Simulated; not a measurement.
# The antisite Ta_Li in LiTaF6 (R-3) at charge 0

Aim: the structure, spin and electronic states of Ta_Li in LiTaF6 (R-3) with charge 0. The model is a cell of 64 host atoms with 1 Li taken out and 1 Ta put in.

Method: plane-wave PAW DFT, PBEsol; relaxation and single points of a defect supercell.

## Step 1: Set-up

The cell holds 64 atoms: 7 Li, 9 Ta and 48 F. Its edges and angles: a = 11.134 Å, b = 11.134 Å, c = 11.134 Å, α = 60.0°, β = 60.0°, γ = 60.0°. It derives from LiTaF6 (space group R-3). Nearest the centre at fractional (0.250, 0.750, 0.750): Ta25 at 0.00 Å, F29 at 2.03 Å, F30 at 2.03 Å, F27 at 2.03 Å, F31 at 2.03 Å, F32 at 2.03 Å, F28 at 2.03 Å, Ta2 at 3.94 Å.

As a file:

```xyz
64
Lattice="5.5634 3.2120 9.0934 -5.5634 3.2120 9.0934 0.0000 -6.4240 9.0934" Properties=species:S:1:pos:R:3 pbc="T T T"
Li    0.0000    0.0000    6.8200
Ta    0.0000    0.0000    0.0000
F     1.4170   -0.8578    7.9924
F    -1.4514   -0.7983    7.9924
F     0.0343    1.6561    7.9924
F    -1.4170    0.8578    5.6477
F     1.4514    0.7983    5.6477
F    -0.0343   -1.6561    5.6477
Li    0.0000   -3.2120   11.3667
Ta    0.0000   -3.2120    4.5467
F     1.4170   -4.0698   12.5391
F    -1.4514   -4.0103   12.5391
F     0.0343   -1.5559   12.5391
F    -1.4170   -2.3542   10.1944
F     1.4514   -2.4137   10.1944
F    -0.0343   -4.8681   10.1944
Li   -2.7817    1.6060   11.3667
Ta   -2.7817    1.6060    4.5467
F    -1.3646    0.7482   12.5391
F    -4.2331    0.8077   12.5391
F    -2.7474    3.2621   12.5391
F    -4.1987    2.4638   10.1944
F    -1.3303    2.4043   10.1944
F    -2.8160   -0.0501   10.1944
Ta   -2.7817   -1.6060   15.9134
Ta   -2.7817   -1.6060    9.0934
F    -1.3646   -2.4638   17.0858
F    -4.2331   -2.4043   17.0858
F    -2.7474    0.0501   17.0858
F    -4.1987   -0.7482   14.7411
F    -1.3303   -0.8077   14.7411
F    -2.8160   -3.2621   14.7411
Li    2.7817    1.6060   11.3667
Ta    2.7817    1.6060    4.5467
F     4.1987    0.7482   12.5391
F     1.3303    0.8077   12.5391
F     2.8160    3.2621   12.5391
F     1.3646    2.4638   10.1944
F     4.2331    2.4043   10.1944
F     2.7474   -0.0501   10.1944
Li    2.7817   -1.6060   15.9134
Ta    2.7817   -1.6060    9.0934
F     4.1987   -2.4638   17.0858
F     1.3303   -2.4043   17.0858
F     2.8160    0.0501   17.0858
F     1.3646   -0.7482   14.7411
F     4.2331   -0.8077   14.7411
F     2.7474   -3.2621   14.7411
Li    0.0000    3.2120   15.9134
Ta    0.0000    3.2120    9.0934
F     1.4170    2.3542   17.0858
F    -1.4514    2.4137   17.0858
F     0.0343    4.8681   17.0858
F    -1.4170    4.0698   14.7411
F     1.4514    4.0103   14.7411
F    -0.0343    1.5559   14.7411
Li    0.0000    0.0000   20.4601
Ta    0.0000    0.0000   13.6401
F     1.4170   -0.8578   21.6325
F    -1.4514   -0.7983   21.6325
F     0.0343    1.6561   21.6325
F    -1.4170    0.8578   19.2878
F     1.4514    0.7983   19.2878
F    -0.0343   -1.6561   19.2878
```

Screening for the image-charge correction: ε∞ = 2.05, ε0 = 6.02, from a response run on this crystal (DFPT, PBEsol) at that run's own cell.

The cell's shortest repeat is 11.1 Å.

## Step 2: Relaxation, PBEsol

Each atom starts 0.05 Å or so off its site in a random direction: a symmetric start keeps its symmetry, and would miss off-centre moves and Jahn–Teller distortions. Forces are taken at one point at (¼, ¼, ¼).

A first try with fixed occupations did not converge (60 cycles in all, 39 s). This run has a Fermi–Dirac width of 0.01 eV.

q0.relax_smeared/input.yaml

```yaml
crystal:
  lattice:
    - [2.78168827, 1.60600849, 4.54669974]
    - [-2.78168827, 1.60600849, 4.54669974]
    - [0.0, -3.21201693, 4.54669976]
  atoms:
    - { symbol: Li, position: [0.5, 0.5, 0.5] }
    - { symbol: Ta, position: [0.0, 0.0, 0.0] }
    - { symbol: F, position: [0.75164152, 0.24222291, 0.76398235] }
    - { symbol: F, position: [0.24222291, 0.76398235, 0.75164152] }
    - { symbol: F, position: [0.76398235, 0.75164152, 0.24222291] }
    - { symbol: F, position: [0.24835848, 0.75777709, 0.23601765] }
    - { symbol: F, position: [0.75777709, 0.23601765, 0.24835848] }
    - { symbol: F, position: [0.23601765, 0.24835848, 0.75777709] }
  supercell: [2, 2, 2]
  defects: [{ substitution: { at: 24, symbol: Ta } }]
basis:
  ecutwfc: 420
  xc_grid: 2
hamiltonian:
  xc: pbesol
kpoints:
  mp_grid: { grid: [1, 1, 1], shift: [0.25, 0.25, 0.25] }
scf:
  occupations: { method: fermi_dirac, width: 0.01 }
  max_iter: 60
output:
  forces: true
  charged_corrections: { epsilon: 2.05, static_epsilon: 6.02 }
relax:
  f_tol: 0.02
  max_steps: 80
  random_displacement: { amplitude: 0.05, seed: 2259 }
checkpoint:
  write: "../q0.relax_smeared.run"
  compress: false
  write_wavefunctions: true
  write_every: 100000
```

Command:

```bash
$ dft run input.yaml --threads 4 --pin off --max-ram 7536MiB --backend cpu --events-out ev --progress --plain --runs-dir out
```

Numbers of over 12 decimals in the logs are rounded to 6 here.

Output:

```text
[... repeated set-up lines and file paths are left out, and long positions are rounded to six places ...]
Engine: dft, aarch64-unknown-linux-gnu
Pseudopotentials: kind: paw
Pseudopotential: Li, paw, valence charge 3, recommended cutoff 420 eV (normal), Li.paw
Pseudopotential: Ta, paw, valence charge 13, recommended cutoff 420 eV (normal), Ta.paw
Pseudopotential: F, paw, valence charge 7, recommended cutoff 420 eV (normal), F.paw
Functional definition: PBEsol
  exchange = pbesol_x
  correlation = pbesol_c
Crystal: 64 atoms, lattice volume = 974.976 Å³
Basis set: ecut = 420 eV, 19063 PW (Γ), exchange–correlation on 150×150×150 points (8 copies of the dense FFT grid, shifted against one another)
Bands: 301, of which v1, the nominal top of the filled ones, is band 237 counted from 1 (236 counted from 0)
Symmetry: 1 space group operations
k-points: 1
Non-local potential: Li, projectors of the file, l = 0: 3, l = 1: 2, l = 2: 1
Non-local potential: Ta, projectors of the file, l = 0: 3, l = 1: 2, l = 2: 2, l = 3: 1
Non-local potential: F, projectors of the file, l = 0: 2, l = 1: 2, l = 2: 1
PAW form: soft (Blöchl's): semilocal exchange-correlation on the pseudo side does not see the compensation charge
PAW frozen core: Ta, regenerated for the run's functional, and the local potential with it (the file was generated under x = pbe(κ = 0.804, μ = 0.219515), c = pbe(β = 0.066725))
PAW frozen core: F, regenerated for the run's functional, and the local potential with it (the file was generated under x = pbe(κ = 0.804, μ = 0.219515), c = pbe(β = 0.066725))
PAW one-centre angular grid: Li, 110 points (default); XC on 64 Gauss nodes
PAW one-centre angular grid: Ta, 590 points (default); XC on 64 Gauss nodes
PAW one-centre angular grid: F, 110 points (default); XC on 64 Gauss nodes
Initial density: superposition of atomic densities (neutral atoms: chi_scale 0, normalization atom), corrected by the library's trained network
Initial wavefunctions: pseudopotential atomic-orbital guess
Functional: x = pbesol(κ = 0.804, μ = 0.123457), c = pbesol(β = 0.046)
SCF iter   1: F=—  HF=-128166.376280 eV  |F-HF|=—  |Δ(HF+E_count)|=         —  Δρ=1.98e-2  dr2=5.93e0  ethr=1.77e-3  ⟨swp⟩=6.0  Hψ=1022  notcnv=0  defer=45
preconditioner: auto → LDOS  [insulator: Δε(μ)=0.042 eV  Ē_g=15.215 eV  σ=0.010 eV  W_gap=0.79  n_scr=258 (ndim 8)  ℏωp=23.4 eV  f_vac=0.279  D(μ)=39.51/eV (n_scr^D=330)  ε∞_Penn≈3.4  β→1.0]
SCF iter   2: F=—  HF=-128166.740836 eV  |F-HF|=—  |Δ(HF+E_count)|=   3.65e-1  Δρ=3.18e-2  dr2=6.65e0  ethr=1.25e-3  ⟨swp⟩=2.0  Hψ=597  notcnv=0  defer=43
SCF iter   3: F=—  HF=-128165.725754 eV  |F-HF|=—  |Δ(HF+E_count)|=    1.02e0  Δρ=1.67e-2  dr2=1.94e0  ethr=1.25e-3  ⟨swp⟩=2.0  Hψ=367  notcnv=0  defer=43
SCF iter   4: F=—  HF=-128165.560232 eV  |F-HF|=—  |Δ(HF+E_count)|=   1.66e-1  Δρ=1.20e-2  dr2=1.08e0  ethr=4.09e-4  ⟨swp⟩=2.0  Hψ=508  notcnv=0  defer=43
SCF iter   5: F=—  HF=-128165.457786 eV  |F-HF|=—  |Δ(HF+E_count)|=   1.02e-1  Δρ=9.98e-3  dr2=6.21e-1  ethr=2.27e-4  ⟨swp⟩=2.0  Hψ=350  notcnv=0  defer=43
SCF iter   6: F=—  HF=-128165.425368 eV  |F-HF|=—  |Δ(HF+E_count)|=   3.24e-2  Δρ=5.79e-3  dr2=2.11e-1  ethr=1.31e-4  ⟨swp⟩=2.0  Hψ=508  notcnv=0  defer=43
SCF iter   7: F=—  HF=-128165.424776 eV  |F-HF|=—  |Δ(HF+E_count)|=   5.92e-4  Δρ=5.18e-3  dr2=2.36e-1  ethr=4.46e-5  ⟨swp⟩=2.0  Hψ=508  notcnv=0  defer=43
SCF iter   8: F=—  HF=-128165.419101 eV  |F-HF|=—  |Δ(HF+E_count)|=   5.68e-3  Δρ=3.56e-3  dr2=1.20e-1  ethr=4.46e-5  ⟨swp⟩=2.0  Hψ=259  notcnv=0  defer=43
SCF iter   9: F=—  HF=-128165.414957 eV  |F-HF|=—  |Δ(HF+E_count)|=   4.14e-3  Δρ=1.43e-3  dr2=2.56e-2  ethr=2.52e-5  ⟨swp⟩=2.0  Hψ=259  notcnv=0  defer=43
SCF iter  10: F=—  HF=-128165.414377 eV  |F-HF|=—  |Δ(HF+E_count)|=   5.80e-4  Δρ=6.83e-4  dr2=7.84e-3  ethr=5.40e-6  ⟨swp⟩=2.0  Hψ=259  notcnv=0  defer=43
SCF iter  11: F=—  HF=-128165.415594 eV  |F-HF|=—  |Δ(HF+E_count)|=   1.22e-3  Δρ=7.53e-4  dr2=6.36e-3  ethr=1.65e-6  ⟨swp⟩=1.0  Hψ=301  notcnv=0  defer=43
SCF iter  12: F=—  HF=-128165.415585 eV  |F-HF|=—  |Δ(HF+E_count)|=   9.05e-6  Δρ=7.72e-4  dr2=8.17e-3  ethr=1.34e-6  ⟨swp⟩=2.0  Hψ=260  notcnv=0  defer=43
SCF iter  13: F=—  HF=-128165.415407 eV  |F-HF|=—  |Δ(HF+E_count)|=   1.78e-4  Δρ=4.18e-4  dr2=3.36e-3  ethr=1.34e-6  ⟨swp⟩=2.0  Hψ=260  notcnv=0  defer=43
SCF iter  14: F=—  HF=-128165.415349 eV  |F-HF|=—  |Δ(HF+E_count)|=   5.78e-5  Δρ=4.71e-4  dr2=3.44e-3  ethr=7.09e-7  ⟨swp⟩=2.0  Hψ=261  notcnv=0  defer=43
SCF iter  15: F=—  HF=-128165.415294 eV  |F-HF|=—  |Δ(HF+E_count)|=   5.52e-5  Δρ=5.91e-4  dr2=2.99e-3  ethr=7.09e-7  ⟨swp⟩=2.0  Hψ=261  notcnv=0  defer=43
SCF iter  16: F=—  HF=-128165.415174 eV  |F-HF|=—  |Δ(HF+E_count)|=   1.20e-4  Δρ=3.64e-4  dr2=1.54e-3  ethr=6.30e-7  ⟨swp⟩=2.0  Hψ=261  notcnv=0  defer=43
SCF iter  17: F=—  HF=-128165.415123 eV  |F-HF|=—  |Δ(HF+E_count)|=   5.15e-5  Δρ=2.47e-4  dr2=1.06e-3  ethr=3.24e-7  ⟨swp⟩=2.0  Hψ=261  notcnv=0  defer=43
SCF iter  18: F=—  HF=-128165.415098 eV  |F-HF|=—  |Δ(HF+E_count)|=   2.49e-5  Δρ=2.62e-4  dr2=7.90e-4  ethr=2.24e-7  ⟨swp⟩=2.0  Hψ=260  notcnv=0  defer=43
SCF iter  19: F=—  HF=-128165.415085 eV  |F-HF|=—  |Δ(HF+E_count)|=   1.28e-5  Δρ=2.06e-4  dr2=6.65e-4  ethr=1.67e-7  ⟨swp⟩=2.0  Hψ=261  notcnv=0  defer=43
SCF iter  20: F=—  HF=-128165.415064 eV  |F-HF|=—  |Δ(HF+E_count)|=   2.15e-5  Δρ=1.36e-4  dr2=4.29e-4  ethr=1.40e-7  ⟨swp⟩=2.0  Hψ=260  notcnv=0  defer=43
SCF iter  21: F=—  HF=-128165.415057 eV  |F-HF|=—  |Δ(HF+E_count)|=   6.69e-6  Δρ=1.39e-4  dr2=4.07e-4  ethr=9.05e-8  ⟨swp⟩=1.0  Hψ=258  notcnv=0  defer=43
SCF iter  22: F=—  HF=-128165.415054 eV  |F-HF|=—  |Δ(HF+E_count)|=   2.76e-6  Δρ=1.35e-4  dr2=3.59e-4  ethr=8.58e-8  ⟨swp⟩=1.0  Hψ=258  notcnv=0  defer=43
SCF iter  23: F=—  HF=-128165.415050 eV  |F-HF|=—  |Δ(HF+E_count)|=   4.46e-6  Δρ=9.79e-5  dr2=2.38e-4  ethr=7.57e-8  ⟨swp⟩=2.0  Hψ=260  notcnv=0  defer=43
SCF iter  24: F=—  HF=-128165.415044 eV  |F-HF|=—  |Δ(HF+E_count)|=   6.20e-6  Δρ=9.78e-5  dr2=1.57e-4  ethr=5.03e-8  ⟨swp⟩=2.0  Hψ=261  notcnv=0  defer=43
SCF iter  25: F=—  HF=-128165.415036 eV  |F-HF|=—  |Δ(HF+E_count)|=   7.72e-6  Δρ=8.67e-5  dr2=1.16e-4  ethr=3.31e-8  ⟨swp⟩=2.0  Hψ=261  notcnv=0  defer=43
SCF iter  26: F=—  HF=-128165.415032 eV  |F-HF|=—  |Δ(HF+E_count)|=   3.33e-6  Δρ=6.89e-5  dr2=7.88e-5  ethr=2.45e-8  ⟨swp⟩=2.0  Hψ=260  notcnv=0  defer=43
SCF iter  27: F=—  HF=-128165.415033 eV  |F-HF|=—  |Δ(HF+E_count)|=   6.99e-7  Δρ=8.15e-5  dr2=8.23e-5  ethr=1.66e-8  ⟨swp⟩=2.0  Hψ=259  notcnv=0  defer=43
SCF iter  28: F=—  HF=-128165.415031 eV  |F-HF|=—  |Δ(HF+E_count)|=   2.46e-6  Δρ=5.83e-5  dr2=5.20e-5  ethr=1.66e-8  ⟨swp⟩=2.0  Hψ=261  notcnv=0  defer=43
SCF iter  29: F=—  HF=-128165.415028 eV  |F-HF|=—  |Δ(HF+E_count)|=   2.34e-6  Δρ=4.57e-5  dr2=3.15e-5  ethr=1.10e-8  ⟨swp⟩=1.0  Hψ=258  notcnv=0  defer=43
SCF iter  30: F=—  HF=-128165.415029 eV  |F-HF|=—  |Δ(HF+E_count)|=   7.39e-7  Δρ=4.01e-5  dr2=2.75e-5  ethr=6.64e-9  ⟨swp⟩=1.0  Hψ=301  notcnv=0  defer=43
SCF iter  31: F=—  HF=-128165.415030 eV  |F-HF|=—  |Δ(HF+E_count)|=   5.11e-7  Δρ=3.71e-5  dr2=2.36e-5  ethr=5.80e-9  ⟨swp⟩=1.0  Hψ=258  notcnv=0  defer=43
SCF iter  32: F=—  HF=-128165.415029 eV  |F-HF|=—  |Δ(HF+E_count)|=   2.57e-7  Δρ=3.32e-5  dr2=1.86e-5  ethr=4.98e-9  ⟨swp⟩=1.0  Hψ=258  notcnv=0  defer=43
SCF iter  33: F=—  HF=-128165.415028 eV  |F-HF|=—  |Δ(HF+E_count)|=   9.23e-7  Δρ=3.89e-5  dr2=1.59e-5  ethr=3.92e-9  ⟨swp⟩=2.0  Hψ=260  notcnv=0  defer=43
SCF iter  34: F=-128165.415021 eV  HF=-128165.415027 eV  |F-HF|=6.35e-6  |Δ(HF+E_count)|=   1.06e-6  Δρ=2.69e-5  dr2=9.04e-6  ethr=2.11e-9  ⟨swp⟩=2.0  Hψ=774  notcnv=0
SCF 1 converged in 34 iterations: F = -128165.415021 eV  dr2 = 9.04e-6
  greatest PAW one-centre occupation: 1.000 electrons in one spin orbital (limit 2), on the Ta atom at site 25 (counted from 0), in its partial waves of l = 0
relax step   1: F+E_penalty+E_count = -128165.41502102 eV  Δ(F+E_penalty+E_count) = +0.000e0 eV  max|allowed force component| = 4.548e0 eV/Å  Δτ_max = 0.0000 Å  (34 SCF iters, dr2 threshold 1.00e-5 eV, accepted)
[... the SCF cycles and remarks between the steps are left out from here to the last step ...]
relax step   2: F+E_penalty+E_count = -128167.02564146 eV  Δ(F+E_penalty+E_count) = -1.611e0 eV  max|allowed force component| = 1.112e0 eV/Å  Δτ_max = 0.0967 Å  (29 SCF iters, dr2 threshold 1.00e-4 eV, accepted)
relax step   3: F+E_penalty+E_count = -128167.25142352 eV  Δ(F+E_penalty+E_count) = -2.258e-1 eV  max|allowed force component| = 1.256e-1 eV/Å  Δτ_max = 0.0629 Å  (18 SCF iters, dr2 threshold 7.73e-5 eV, accepted)
relax step   4: F+E_penalty+E_count = -128167.25453560 eV  Δ(F+E_penalty+E_count) = -3.112e-3 eV  max|allowed force component| = 1.246e-2 eV/Å  Δτ_max = 0.0141 Å  (26 SCF iters, dr2 threshold 9.85e-7 eV, accepted)
iter 1 solved again at ethr=1.74e-10 eV; its pass at ethr=3.10e-3 eV (dr2=8.23e-7 eV) is discarded
SCF iter   1: F=—  HF=-128167.254500 eV  |F-HF|=—  |Δ(HF+E_count)|=         —  Δρ=7.82e-6  dr2=8.26e-7  ethr=1.74e-10  ⟨swp⟩=2.0  Hψ=832  notcnv=0  defer=42
SCF iter   2: F=—  HF=-128167.254536 eV  |F-HF|=—  |Δ(HF+E_count)|=   3.64e-5  Δρ=1.74e-5  dr2=2.08e-6  ethr=1.74e-10  ⟨swp⟩=2.0  Hψ=497  notcnv=0  defer=42
SCF iter   3: F=—  HF=-128167.254536 eV  |F-HF|=—  |Δ(HF+E_count)|=   2.91e-8  Δρ=1.39e-5  dr2=1.46e-6  ethr=1.74e-10  ⟨swp⟩=2.0  Hψ=489  notcnv=0  defer=42
SCF iter   4: F=—  HF=-128167.254536 eV  |F-HF|=—  |Δ(HF+E_count)|=   4.73e-8  Δρ=5.85e-6  dr2=5.33e-7  ethr=1.74e-10  ⟨swp⟩=2.0  Hψ=262  notcnv=0  defer=42
SCF iter   5: F=—  HF=-128167.254536 eV  |F-HF|=—  |Δ(HF+E_count)|=   2.88e-9  Δρ=1.28e-5  dr2=1.24e-6  ethr=1.12e-10  ⟨swp⟩=2.0  Hψ=489  notcnv=0  defer=42  recentre
SCF iter   6: F=—  HF=-128167.254536 eV  |F-HF|=—  |Δ(HF+E_count)|=   4.80e-8  Δρ=4.03e-6  dr2=2.62e-7  ethr=1.12e-10  ⟨swp⟩=2.0  Hψ=489  notcnv=0  defer=42
SCF iter   7: F=—  HF=-128167.254536 eV  |F-HF|=—  |Δ(HF+E_count)|=   9.79e-9  Δρ=3.51e-6  dr2=2.13e-7  ethr=5.54e-11  ⟨swp⟩=2.0  Hψ=488  notcnv=0  defer=42
SCF iter   8: F=—  HF=-128167.254536 eV  |F-HF|=—  |Δ(HF+E_count)|=   3.13e-9  Δρ=2.31e-6  dr2=1.43e-7  ethr=4.49e-11  ⟨swp⟩=1.0  Hψ=259  notcnv=0  defer=42
SCF iter   9: F=—  HF=-128167.254536 eV  |F-HF|=—  |Δ(HF+E_count)|=   5.33e-9  Δρ=2.14e-6  dr2=1.10e-7  ethr=3.01e-11  ⟨swp⟩=1.0  Hψ=259  notcnv=0  defer=42
SCF iter  10: F=-128167.254536 eV  HF=-128167.254536 eV  |F-HF|=7.11e-8  |Δ(HF+E_count)|=  6.40e-10  Δρ=2.11e-6  dr2=8.28e-8  ethr=2.11e-11  ⟨swp⟩=3.0  Hψ=773  notcnv=0
SCF 5 converged in 10 iterations: F = -128167.254536 eV  dr2 = 8.28e-8
relax step   5: F+E_penalty+E_count = -128167.25453612 eV  Δ(F+E_penalty+E_count) = -5.192e-7 eV  max|allowed force component| = 1.253e-2 eV/Å  Δτ_max = 0.0000 Å  (10 SCF iters, accepted)
NSCF: frozen V_eff on 1 k-points
the band table was solved once a step of the walk had ended and its energy, with any forces and stress, was formed, with the checks that follow a solve (1105 applications of the Hamiltonian). They found nothing against the state; [...]
SCF converged after 10 iterations
Free energy (F): -128167.254536 eV
Harris-Foulkes:  -128167.254536 eV  (|F-HF|=7.11e-8)
Internal energy: -128167.216376 eV  (E = F + TS)
E sigma→0 (E₀):  -128167.235456 eV
Entropy (-TS):   -0.038160 eV (-0.596 meV/atom)
Fermi energy:    5.392483 eV
--- Per-component energies (eV) ---
  E_band       = -6093.807922
  E_kinetic    = 13293.214502
  E_local      = -48418.079377  (includes V_loc(G=0)·N_el)
  E_nonlocal   = 3463.320511
  E_hartree    = 18300.091792
  E_xc         = -5768.750189
  E_vxc        = -6753.144581  (∫ρ·V_xc dr)
  E_paw        = -83888.603510  (= ΣΔE_a)
  E_vpaw       = -4279.400249  (= ΣTr[D̂ρ^β])
  E_aug_tail   = 0.099280  (compensation charges beyond the density's cutoff)
  E_ewald      = -25152.469450
  E_core_change = 3.960065  (= ΣΔE_core)
  E_smearing   = -0.038160  (= −TS)
  E_closure    = -0.000000  (closes the sum)
  Σ components = -128167.254536   (vs F -128167.254536, Δ=0.00e0)
--- Forces (eV/Å), atoms counted from 1 ---
  atom   1  Li     0.00219532    -0.00033164    -0.00067486
  atom   2  Ta    -0.00327369     0.00488494     0.00106306
  [... 22 atoms left out ...]
  atom  25  Ta     0.00018762     0.00118168    -0.00080307
  [... 1 atom left out ...]
  atom  27  F     -0.00223532     0.00300754    -0.00453578
  atom  28  F      0.00289097    -0.00263679     0.00108205
  atom  29  F      0.00011514    -0.00186831    -0.00332730
  atom  30  F      0.00711079    -0.00165462    -0.00065691
  atom  31  F      0.00267125     0.00567574     0.00218740
  atom  32  F     -0.00636390    -0.00355783     0.00095907
  [... 9 atoms left out ...]
  atom  42  Ta    -0.00175153     0.00592780     0.00238568
  [... 7 atoms left out ...]
  atom  50  Ta     0.00008417    -0.00138693     0.00084328
  [... 14 atoms left out ...]
  max |Σ_I F_I| component: 2.93e-6 eV/Å
--- Band table (eV) ---
  k-point 0: bands = ["-66.5513", "-66.5452", "-66.1577", "-66.1572", [... 293 left out ...] "11.9099", "11.9112", "12.7594", "12.7615"]
--- Relaxed structure (5 steps of the walk, 5 accepted, 0 SCFs on fresh bases) ---
  F+E_penalty+E_count = -128167.25453612 eV   max|allowed force component| = 1.253e-2 eV/Å
  atoms:
    - { symbol: Li, position: [0.249861, 0.249991, 0.250003] }
    - { symbol: Ta, position: [-0.006845, 0.005745, 0.006617] }
    [... 22 atoms left out ...]
    - { symbol: Ta, position: [0.249781, 0.749891, 0.750151] }
    [... 1 atom left out ...]
    - { symbol: F, position: [0.375586, 0.620150, 0.881872] }
    - { symbol: F, position: [0.120512, 0.880819, 0.876671] }
    - { symbol: F, position: [0.381473, 0.875686, 0.621791] }
    - { symbol: F, position: [0.123891, 0.879871, 0.618519] }
    - { symbol: F, position: [0.378831, 0.618978, 0.623601] }
    - { symbol: F, position: [0.118339, 0.623879, 0.878349] }
    [... 9 atoms left out ...]
    - { symbol: Ta, position: [0.505565, 0.006442, 0.493464] }
    [... 7 atoms left out ...]
    - { symbol: Ta, position: [0.506590, 0.493405, 0.005756] }
    [... 14 atoms left out ...]
```

Elapsed: 2.2 min, on 4 threads of Arm Neoverse V2, shared host; peak memory 1.9 GiB; 8.4 min of CPU time.

The steps of the relaxation:

```csv
step,energy less that of the first step (eV),largest force component (eV/Å)
1,0.0000,4.5478
2,-1.6106,1.1123
3,-1.8364,0.1256
4,-1.8395,0.0125
5,-1.8395,0.0125
```

The atoms that moved most (Å, from the sites as typed, ahead of the random displacement, the mean shift of all atoms taken out):

```csv
atom,dx,dy,dz,length
Ta50,0.074,-0.036,0.054,0.098
Ta2,-0.070,-0.045,0.052,0.098
Ta18,0.004,-0.083,-0.052,0.098
Ta10,-0.073,0.037,-0.054,0.097
Ta42,-0.005,0.082,0.052,0.097
Ta58,0.068,0.043,-0.053,0.097
F37,0.020,-0.078,-0.029,0.086
F38,0.065,-0.006,0.055,0.086
```

The largest force component ends at 0.0125 eV/Å, within the tolerance of 0.02 eV/Å. The energy fell by 1.84 eV, counted from the randomly displaced start.

Neighbours of Ta25 at the end:

```csv
atom,distance (Å)
F28,2.026
F31,2.026
F32,2.026
F29,2.027
F30,2.027
F27,2.027
Ta2,4.032
Ta42,4.032
Ta18,4.032
Ta58,4.032
Ta10,4.033
Ta50,4.033
```

(Continued in part 2 of 2.)

[Logs are printed without paths, hosts, clocks, repeated set-up lines and the standing remarks that a program may print on its own settings, such as how far it seeks lower states.]

[Hosts, paths, dates, database ids (printed as entryN), source tags and the programs' standing remarks are cut or masked in the printed files.]

[A defect's name tells the site on which it was built; relaxed atoms can leave that site.]

[For some hosts the program warned that the k-mesh of the response run may be too coarse for force constants and the static dielectric constant; such warnings are not shown here.]
